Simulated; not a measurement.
## Collinear magnetic orders of Rb2MnF4

A self-consistent run ends on one state, which hangs on the start. Several orders of Rb2MnF4 are therefore started and their energies compared.

Method: PBEsol with U = 4 eV on Mn d; plane-wave spin-polarised DFT, collinear, default PAW files, self-consistent single point.

### Step 1. The starting structure

The structure is tetragonal, space group I4/mmm (No. 139). Conventional cell: a = 4.200 Å, b = 4.200 Å, c = 13.770 Å, α = 90.00°, β = 90.00°, γ = 90.00°. Rb has 9 F at 2.77 to 2.97 Å nearest. Mn has 6 F at 2.10 Å nearest. F has 1 Mn at 2.10 Å and 5 Rb at 2.77 to 2.97 Å nearest. Nearest to F lie 2 Mn at 2.10 Å and 4 Rb at 2.91 Å. Farther neighbours and most contacts between anions are not listed.

### Step 2. Order 1, typed as ferro +

The density is converged from the given moments; the state reached depends on that start.

All moments start parallel, the simplest order.

input.yaml reads:

```yaml
crystal:
  lattice:
    - [-2.1, 2.1, 6.885]
    - [2.1, -2.1, 6.885]
    - [2.1, 2.1, -6.885]
  atoms:
    - { symbol: Rb, position: [0.35368921, 0.35368921, 0.0] }
    - { symbol: Rb, position: [0.64631079, 0.64631079, 0.0] }
    - { symbol: Mn, position: [0.0, 0.0, 0.0], spin: 4.5 }
    - { symbol: F, position: [0.15274669, 0.15274669, 0.0] }
    - { symbol: F, position: [0.84725331, 0.84725331, 0.0] }
    - { symbol: F, position: [0.5, 0.0, 0.5] }
    - { symbol: F, position: [0.0, 0.5, 0.5] }
magnetization:
  spin_polarized: true
kpoints:
  mp_grid: { grid: [8, 8, 8] }
hamiltonian:
  xc: pbesol
  hubbard:
    sites: [{ species: Mn, l: d, u_eff: 4.0 }]
    projectors: ortho-atomic
scf:
  occupations: { method: fermi_dirac, width: 0.1 }
checkpoint:
  write: ground.run
  compress: false
  write_wavefunctions: false
  write_every: 100000
```

Launch:

```sh
> dft run input.yaml --threads 4 --pin off --max-ram 15360MiB --backend cpu --events-out ev --progress --plain --runs-dir out
```

Numbers of over 12 decimals in the logs are rounded to 6 here.

The log of the run:

```text
basis.fft_grid_basis auto: the FFT boxes are laid along the combinations [[1, 0, 1], [0, 1, 1], [0, 0, 1]] of the cell's own vectors, 4.200, 4.200 and 7.498 Å long. The dense box has 30×30×54 points. Along the cell's own vectors, as sized, it would have 54×54×54, 3.24 times as many. Of the 16 symmetry operations that the crystal satisfies within crystal.symmetry.tolerance (time reversal apart; of a slab, those that k [...]
Engine: dft, aarch64-unknown-linux-gnu
Pseudopotentials: kind: paw
Pseudopotential: Rb, paw, valence charge 9, recommended cutoff 420 eV (normal), Rb.paw
Pseudopotential: Mn, paw, valence charge 15, recommended cutoff 420 eV (normal), Mn.paw
Pseudopotential: F, paw, valence charge 7, recommended cutoff 420 eV (normal), F.paw
Functional definition: PBEsol
  exchange = pbesol_x
  correlation = pbesol_c
Crystal: 7 atoms, lattice volume = 121.451 Å³
Basis set: ecut = 420 eV, 2323 PW (Γ), FFT grids on a1+a3, a2+a3, a3
Bands: 40, of which v1, the nominal top of the filled ones, is band 31 counted from 1 (30 counted from 0)
Symmetry: 16 space group operations
Space group: I4/mmm (ITA 139), of the structure as read, at distance tolerance 5.0e-5 Å
Magnetic group: BNS 139.531 (UNI 1191), of the structure as read, at distance tolerance 5.0e-5 Å
k-points: 59 of 512
Non-local potential: Rb, projectors of the file, l = 0: 3, l = 1: 2, l = 2: 2
Non-local potential: Mn, projectors of the file, l = 0: 3, l = 1: 2, l = 2: 3, l = 3: 1
Non-local potential: F, projectors of the file, l = 0: 2, l = 1: 2, l = 2: 1
PAW form: soft (Blöchl's): semilocal exchange-correlation on the pseudo side does not see the compensation charge
PAW frozen core: Rb, regenerated for the run's functional, and the local potential with it (the file was generated under x = pbe(κ = 0.804, μ = 0.219515), c = pbe(β = 0.066725))
PAW frozen core: Mn, regenerated for the run's functional, and the local potential with it (the file was generated under x = pbe(κ = 0.804, μ = 0.219515), c = pbe(β = 0.066725))
PAW frozen core: F, regenerated for the run's functional, and the local potential with it (the file was generated under x = pbe(κ = 0.804, μ = 0.219515), c = pbe(β = 0.066725))
PAW one-centre angular grid: Rb, 110 points (default); XC on 64 Gauss nodes
PAW one-centre angular grid: Mn, 590 points (default); XC on 64 Gauss nodes
PAW one-centre angular grid: F, 110 points (default); XC on 64 Gauss nodes
Initial density: superposition of atomic densities (chi_scale 0.1, normalization cell, long waves kept (reshape's long-wave potential 0.15 eV rms))
Starting moments: Σ|m| = 4.5 μB on 1 of 7 sites
Initial wavefunctions: pseudopotential atomic-orbital guess
Functional: x = pbesol(κ = 0.804, μ = 0.123457), c = pbesol(β = 0.046)
SCF iter   1: F=—  HF=-13527.718318 eV  |F-HF|=—  |Δ(HF+E_count)|=         —  Δρ=3.02e-1 (↑1.44e-1 ↓3.02e-1)  dr2=2.22e2  dr2_m=1.05e1  M=2.265 μB ∫|m|=2.265 μB  β_m=0.30  ethr=3.10e-3  ⟨swp⟩=8.1  Hψ=21286  notcnv=0  defer=4
preconditioner: auto → Kerker (q_TF=auto, 2.432 Å⁻¹)  [metal: Δε(μ)=0.002 eV  Ē_g=12.661 eV  σ=0.100 eV  W_gap=0.00  n_scr=32 (ndim 8)  ℏωp=23.6 eV  f_vac=0.027  D(μ)=12.05/eV (n_scr^D=156)]
spin=Collinear: Kerker preconditioning applied to the charge; magnetization (m = ρ↑ − ρ↓) channel mixes plain (no charge-response kernel on spin).
SCF iter   2: F=—  HF=-13511.223878 eV  |F-HF|=—  |Δ(HF+E_count)|=    1.65e1  Δρ=6.79e-2 (↑3.90e-2 ↓6.79e-2)  dr2=5.73e0  dr2_m=1.45e0  M=4.993 μB ∫|m|=4.993 μB  β_m=1.00  ethr=3.10e-3  ⟨swp⟩=5.2  Hψ=16251  notcnv=0  defer=287
SCF iter   3: F=—  HF=-13510.346468 eV  |F-HF|=—  |Δ(HF+E_count)|=   8.77e-1  Δρ=2.61e-2 (↑2.10e-2 ↓2.61e-2)  dr2=2.49e0  dr2_m=2.90e-2  M=5.000 μB ∫|m|=5.004 μB  β_m=1.00  ethr=3.10e-3  ⟨swp⟩=3.9  Hψ=11067  notcnv=0  defer=213
SCF iter   4: F=—  HF=-13510.501224 eV  |F-HF|=—  |Δ(HF+E_count)|=   1.55e-1  Δρ=1.82e-2 (↑1.82e-2 ↓9.10e-3)  dr2=8.29e-1  dr2_m=7.11e-2  M=5.000 μB ∫|m|=5.005 μB  β_m=0.30  ethr=3.10e-3  ⟨swp⟩=3.5  Hψ=10929  notcnv=0  defer=330
Mixer restart at iter 4: flushing history
spin-set hold released at iteration 4 (site moments contracting): the magnetisation degrees of freedom join the quasi-Newton model from the next iteration; the mixer history was flushed
SCF iter   5: F=—  HF=-13510.571219 eV  |F-HF|=—  |Δ(HF+E_count)|=   7.00e-2  Δρ=8.74e-3 (↑8.74e-3 ↓5.76e-3)  dr2=4.24e-1  dr2_m=2.00e-2  M=5.000 μB ∫|m|=5.005 μB  β_m=0.52  ethr=1.36e-3  ⟨swp⟩=2.7  Hψ=8721  notcnv=0  defer=314
SCF iter   6: F=—  HF=-13510.725184 eV  |F-HF|=—  |Δ(HF+E_count)|=   1.54e-1  Δρ=3.46e-3 (↑3.46e-3 ↓3.42e-3)  dr2=1.73e-1  dr2_m=1.89e-3  M=5.000 μB ∫|m|=5.005 μB  β_m=0.66  ethr=6.95e-4  ⟨swp⟩=3.5  Hψ=9416  notcnv=0  defer=313
SCF iter   7: F=—  HF=-13510.703065 eV  |F-HF|=—  |Δ(HF+E_count)|=   2.21e-2  Δρ=1.65e-3 (↑1.61e-3 ↓1.65e-3)  dr2=5.49e-2  dr2_m=8.30e-6  M=5.000 μB ∫|m|=5.005 μB  β_m=0.83  ethr=2.83e-4  ⟨swp⟩=3.1  Hψ=8421  notcnv=0  defer=311
SCF iter   8: F=—  HF=-13510.689535 eV  |F-HF|=—  |Δ(HF+E_count)|=   1.35e-2  Δρ=1.33e-3 (↑1.28e-3 ↓1.33e-3)  dr2=1.22e-2  dr2_m=1.96e-4  M=5.000 μB ∫|m|=5.005 μB  β_m=0.77  ethr=8.99e-5  ⟨swp⟩=2.9  Hψ=8668  notcnv=0  defer=307
SCF iter   9: F=—  HF=-13510.686278 eV  |F-HF|=—  |Δ(HF+E_count)|=   3.26e-3  Δρ=4.80e-4 (↑4.80e-4 ↓4.70e-4)  dr2=4.68e-3  dr2_m=1.44e-5  M=5.000 μB ∫|m|=5.005 μB  β_m=0.88  ethr=2.00e-5  ⟨swp⟩=2.0  Hψ=6636  notcnv=0  defer=310
SCF iter  10: F=—  HF=-13510.685816 eV  |F-HF|=—  |Δ(HF+E_count)|=   4.62e-4  Δρ=3.54e-4 (↑3.54e-4 ↓3.48e-4)  dr2=1.08e-3  dr2_m=8.92e-6  M=5.000 μB ∫|m|=5.005 μB  β_m=0.94  ethr=7.67e-6  ⟨swp⟩=2.2  Hψ=6404  notcnv=0  defer=310
SCF iter  11: F=—  HF=-13510.686238 eV  |F-HF|=—  |Δ(HF+E_count)|=   4.21e-4  Δρ=3.16e-4 (↑3.16e-4 ↓3.01e-4)  dr2=4.27e-4  dr2_m=5.36e-7  M=5.000 μB ∫|m|=5.005 μB  β_m=0.85  ethr=1.78e-6  ⟨swp⟩=2.0  Hψ=7346  notcnv=0  defer=310
SCF iter  12: F=—  HF=-13510.686363 eV  |F-HF|=—  |Δ(HF+E_count)|=   1.26e-4  Δρ=7.14e-5 (↑7.14e-5 ↓6.27e-5)  dr2=2.71e-5  dr2_m=7.77e-7  M=5.000 μB ∫|m|=5.005 μB  β_m=0.92  ethr=7.00e-7  ⟨swp⟩=2.0  Hψ=7065  notcnv=0  defer=310
SCF iter  13: F=—  HF=-13510.686409 eV  |F-HF|=—  |Δ(HF+E_count)|=   4.61e-5  Δρ=2.36e-5 (↑2.33e-5 ↓2.36e-5)  dr2=4.18e-6  dr2_m=3.94e-9  M=5.000 μB ∫|m|=5.005 μB  β_m=0.96  ethr=4.44e-8  ⟨swp⟩=2.0  Hψ=6929  notcnv=0  defer=310
SCF iter  14: F=—  HF=-13510.686416 eV  |F-HF|=—  |Δ(HF+E_count)|=   6.30e-6  Δρ=1.57e-5 (↑1.57e-5 ↓6.36e-6)  dr2=2.90e-7  dr2_m=3.88e-8  M=5.000 μB ∫|m|=5.005 μB  β_m=0.98  ethr=6.86e-9  ⟨swp⟩=2.0  Hψ=7133  notcnv=0  defer=310
iter 15 met the thresholds in force, and the SCF goes on: an eigenvalue changes by 1.13 meV, over its tolerance of 0.50 meV (output.eigenvalues, Limitations)
SCF iter  15: F=-13510.686416 eV  HF=-13510.686416 eV  |F-HF|=2.20e-8  |Δ(HF+E_count)|=   9.69e-8  Δρ=5.06e-6 (↑5.06e-6 ↓4.06e-6)  dr2=6.79e-8  dr2_m=3.00e-9  M=5.000 μB ∫|m|=5.005 μB  β_m=0.91  ethr=1.64e-10  ⟨swp⟩=11.9  Hψ=20006  notcnv=0
SCF iter  16: F=-13510.686416 eV  HF=-13510.686416 eV  |F-HF|=6.06e-9  |Δ(HF+E_count)|=   9.05e-9  Δρ=1.66e-6 (↑1.66e-6 ↓1.56e-6)  dr2=1.08e-8  dr2_m=2.43e-10  M=5.000 μB ∫|m|=5.005 μB  ethr=1.11e-10  ⟨swp⟩=1.0  Hψ=12630  notcnv=0
SCF 1 converged in 16 iterations: F = -13510.686416 eV  dr2 = 1.08e-8
  greatest PAW one-centre occupation: 1.005 electrons in one spin orbital (limit 2), on the Mn atom at site 2 (counted from 0), in its partial waves of l = 1
SCF converged after 16 iterations
an eigenvalue changed by more than its tolerance at an iteration that met the thresholds in force, so the SCF went on 1 time: the last check found none over its tolerance
Magnetization: 5.0000 μB (33.0000 up, 28.0000 down)
Absolute magnetization: 5.0052 μB (∫|ρ↑−ρ↓|, with the PAW one-centre terms)
Spin contamination: 0.0044 ħ² per cell (⟨S²⟩ above its minimum at these occupations)
Per-site moments (μB) at R_I (Å): [(0.00106385, 1.141378631415), (0.00106385, 1.141379), (4.204159, 0.866250), (0.028333, 0.867620), (0.028333, 0.867620), (0.052371, 0.866250), (0.052371, 0.866250)]
Free energy (F): -13510.686416 eV
Harris-Foulkes:  -13510.686416 eV  (|F-HF|=6.06e-9)
Internal energy: -13510.686416 eV  (E = F + TS)
E sigma→0 (E₀):  -13510.686416 eV
Entropy (-TS):   -0.000000 eV (-0.000 meV/atom)
Fermi energy:    7.264166 eV
--- Per-component energies (eV) ---
  E_band       = -596.149235
  E_kinetic    = 1510.883934
  E_local      = -6956.333543  (includes V_loc(G=0)·N_el)
  E_nonlocal   = 902.713716
  E_hartree    = 2713.700911
  E_xc         = -684.577143
  E_vxc        = -821.456613  (∫ρ·V_xc dr)
  E_hubbard    = 0.490236  (on-site DFT+U / exact-exchange correction)
  E_vhub       = -9.494814  (the Hubbard potential's part of the band-sum identity)
  E_paw        = -7192.112254  (= ΣΔE_a)
  E_vpaw       = -649.871079  (= ΣTr[D̂ρ^β])
  E_aug_tail   = 0.008060  (compensation charges beyond the density's cutoff)
  E_ewald      = -3806.047096
  E_core_change = 0.586762  (= ΣΔE_core)
  E_smearing   = -0.000000  (= −TS)
  E_closure    = 0.000000  (closes the sum)
  Σ components = -13510.686416   (vs F -13510.686416, Δ=0.00e0)
Occupation matrices written to <dir>
```

Wall time 17 s (4 threads of Arm Neoverse V2, shared host); peak memory 0.78 GiB; 65 s of CPU time.

The column dr2 measures how far the density is from self-consistency, as an energy; F and HF (Harris–Foulkes) agree once it is small.

Site moment by atom:

| atom | site moment (μB) |
| --- | --- |
| Rb1 | 0.00 |
| Rb2 | 0.00 |
| Mn3 | 4.20 |
| F4 | 0.03 |
| F5 | 0.03 |
| F6 | 0.05 |
| F7 | 0.05 |

The run ends ferromagnetic, with moments up to 4.20 μB.

### Step 3. Start 2: antiferro q=(0,0,1/2) +−

Wavevectors q are in fractions of the reciprocal vectors of the first cell as typed.

Now an order with opposed moments, at the same cutoff and smearing.

The shells start from the occupation matrices of the lowest run so far, in the hope that the orders share one orbital state.

This order needs a doubled cell of 14 atoms.

input.yaml reads:

```yaml
crystal:
  lattice:
    - [-2.1, 2.1, 6.885]
    - [2.1, -2.1, 6.885]
    - [4.2, 4.2, -13.77]
  atoms:
    - { symbol: Rb, position: [0.35368921, 0.35368921, 0.0] }
    - { symbol: Rb, position: [0.35368921, 0.35368921, 0.5] }
    - { symbol: Rb, position: [0.64631079, 0.64631079, 0.0] }
    - { symbol: Rb, position: [0.64631079, 0.64631079, 0.5] }
    - { symbol: Mn, position: [0.0, 0.0, 0.0], spin: 4.5 }
    - { symbol: Mn, position: [0.0, 0.0, 0.5], spin: -4.5 }
    - { symbol: F, position: [0.15274669, 0.15274669, 0.0] }
    - { symbol: F, position: [0.15274669, 0.15274669, 0.5] }
    - { symbol: F, position: [0.84725331, 0.84725331, 0.0] }
    - { symbol: F, position: [0.84725331, 0.84725331, 0.5] }
    - { symbol: F, position: [0.5, 0.0, 0.25] }
    - { symbol: F, position: [0.5, 0.0, 0.75] }
    - { symbol: F, position: [0.0, 0.5, 0.25] }
    - { symbol: F, position: [0.0, 0.5, 0.75] }
magnetization:
  spin_polarized: true
kpoints:
  mp_grid: { grid: [8, 8, 4] }
hamiltonian:
  xc: pbesol
  hubbard:
    occupation_matrices:
      a2_more:
        matrix:
          - [0.9961, 0.0, 0.0, 0.0, 0.0]
          - [0.0, 0.998, 0.0, 0.0, 0.0]
          - [0.0, 0.0, 0.998, 0.0, 0.0]
          - [0.0, 0.0, 0.0, 0.9955, 0.0]
          - [0.0, 0.0, 0.0, 0.0, 0.998]
      a2_less:
        matrix:
          - [0.0864, 0.0, 0.0, 0.0, 0.0]
          - [0.0, 0.0292, 0.0, 0.0, 0.0]
          - [0.0, 0.0, 0.0292, 0.0, 0.0]
          - [0.0, 0.0, 0.0, 0.0774, 0.0]
          - [0.0, 0.0, 0.0, 0.0, 0.0271]
    sites:
      - { site: 4, l: d, u_eff: 4.0, starting_ns: [{ spin: up, occupation_matrix: a2_more }, { spin: down, occupation_matrix: a2_less }] }
      - { site: 5, l: d, u_eff: 4.0, starting_ns: [{ spin: up, occupation_matrix: a2_less }, { spin: down, occupation_matrix: a2_more }] }
    projectors: ortho-atomic
scf:
  occupations: { method: fermi_dirac, width: 0.1 }
  lower_state_search: "off"
checkpoint:
  write: ground.run
  compress: false
  write_wavefunctions: false
  write_every: 100000
```

The log of the run:

```text
[...]
Crystal: 14 atoms, lattice volume = 242.903 Å³
Basis set: ecut = 420 eV, 4693 PW (Γ), FFT grids on a1+a2+a3, a2, −a1+a2
Bands: 80, of which v1, the nominal top of the filled ones, is band 61 counted from 1 (60 counted from 0)
Symmetry: 8 space group operations
[...]
k-points: 55 of 256
[...]
Starting moments: Σ|m| = 9 μB on 2 of 14 sites
Starting magnetic order: antiferromagnet; a translation exchanges its spin sublattices: spin-degenerate at every k-point
[...]
SCF iter   1: F=—  HF=-27055.692671 eV  |F-HF|=—  |Δ(HF+E_count)|=         —  Δρ=2.33e-1 (↑2.33e-1 ↓2.33e-1)  dr2=4.38e2  dr2_m=1.92e1  M=0.000 μB ∫|m|=3.392 μB  β_m=0.30  ethr=3.10e-3  ⟨swp⟩=6.1  Hψ=17772  notcnv=0  defer=296
[...]
SCF iter   2: F=—  HF=-27023.447174 eV  |F-HF|=—  |Δ(HF+E_count)|=    3.22e1  Δρ=5.45e-2 (↑5.45e-2 ↓5.45e-2)  dr2=1.10e1  dr2_m=2.87e0  M=0.000 μB ∫|m|=9.666 μB  β_m=1.00  ethr=3.10e-3  ⟨swp⟩=6.9  Hψ=15428  notcnv=0  defer=365
[...]
spin=Collinear: Resta preconditioning applied to the charge; magnetization (m = ρ↑ − ρ↓) channel mixes plain (no charge-response kernel on spin).
SCF iter   3: F=—  HF=-27020.931079 eV  |F-HF|=—  |Δ(HF+E_count)|=    2.52e0  Δρ=2.27e-2 (↑2.27e-2 ↓2.27e-2)  dr2=4.29e0  dr2_m=4.69e-2  M=0.000 μB ∫|m|=9.751 μB  β_m=1.00  ethr=3.10e-3  ⟨swp⟩=4.0  Hψ=9427  notcnv=0  defer=518
[...]
SCF iter  14: F=-27021.412779 eV  HF=-27021.412779 eV  |F-HF|=4.14e-9  |Δ(HF+E_count)|=   1.81e-8  Δρ=7.21e-7 (↑7.21e-7 ↓7.21e-7)  dr2=4.18e-9  dr2_m=2.07e-10  M=0.000 μB ∫|m|=9.766 μB  ethr=6.02e-12  ⟨swp⟩=1.0  Hψ=11722  notcnv=0
SCF 1 converged in 14 iterations: F = -27021.412779 eV  dr2 = 4.18e-9
[...]
SCF converged after 14 iterations
[...]
Magnetization: 0.0000 μB (61.0000 up, 61.0000 down)
Absolute magnetization: 9.7691 μB (∫|ρ↑−ρ↓|, with the PAW one-centre terms)
[...]
Per-site moments (μB) at R_I (Å): [(0.000497296, 1.141378631415), (-0.000497296, 1.141379), (0.000497296, 1.141379), (-0.000497296, 1.141379), (4.189008, 0.866250), (-4.189008, 0.866250), (0.026773, 0.867620), (-0.026773, 0.867620), (0.026773, 0.867620), (-0.026773, 0.867620), (-4.4283470923844774e-17, 0.866250), (3.817935433011892e-17, 0.866250), (3.3891706022173257e-18, 0.866250), (-1.006011225348261e-17, 0.866250)]
Free energy (F): -27021.412779 eV
[...]
Internal energy: -27021.412779 eV  (E = F + TS)
E sigma→0 (E₀):  -27021.412779 eV
Fermi energy:    7.027323 eV
[...]
--- Specified on-site occupations, and those of the state reported ---
  electrons in the specified blocks: 10.4698 specified, 10.4926 found
  site 4 (l=d) ↓: largest change of an orbital's occupation 0.0068; electrons 0.2493 specified, 0.2599 found; spectral distance 0.0072
  site 5 (l=d) ↑: largest change of an orbital's occupation 0.0068; electrons 0.2493 specified, 0.2599 found; spectral distance 0.0072
[...]
Occupation matrices written to <dir>
```

Wall time 37 s (4 threads); peak memory 1.9 GiB; 2.5 min of CPU time.

Site moment by atom:

| atom | site moment (μB) |
| --- | --- |
| Rb1 | 0.00 |
| Rb2 | 0.00 |
| Rb3 | 0.00 |
| Rb4 | 0.00 |
| Mn5 | 4.19 |
| Mn6 | -4.19 |
| F7 | 0.03 |
| F8 | -0.03 |
| F9 | 0.03 |
| F10 | -0.03 |
| F11 | 0.00 |
| F12 | 0.00 |
| F13 | 0.00 |
| F14 | 0.00 |

The run ends antiferromagnetic, with moments up to 4.19 μB, 2.85 meV an atom below the first run in free energy.

(Continued in part 2 of 2.)

[Logs and program files are shortened in this print: banners, set-up blocks, solver, clock and traceback lines can be left out without a mark of their own.]

[Logs are printed without paths, hosts, clocks, repeated set-up lines and the standing remarks that a program may print on its own settings, such as how far it seeks lower states.]

[Hosts, paths, dates, database ids (printed as entryN), source tags and the programs' standing remarks are cut or masked in the printed files.]

[Where a cell is said to come from a database of computed structures, the database is the Materials Project.]
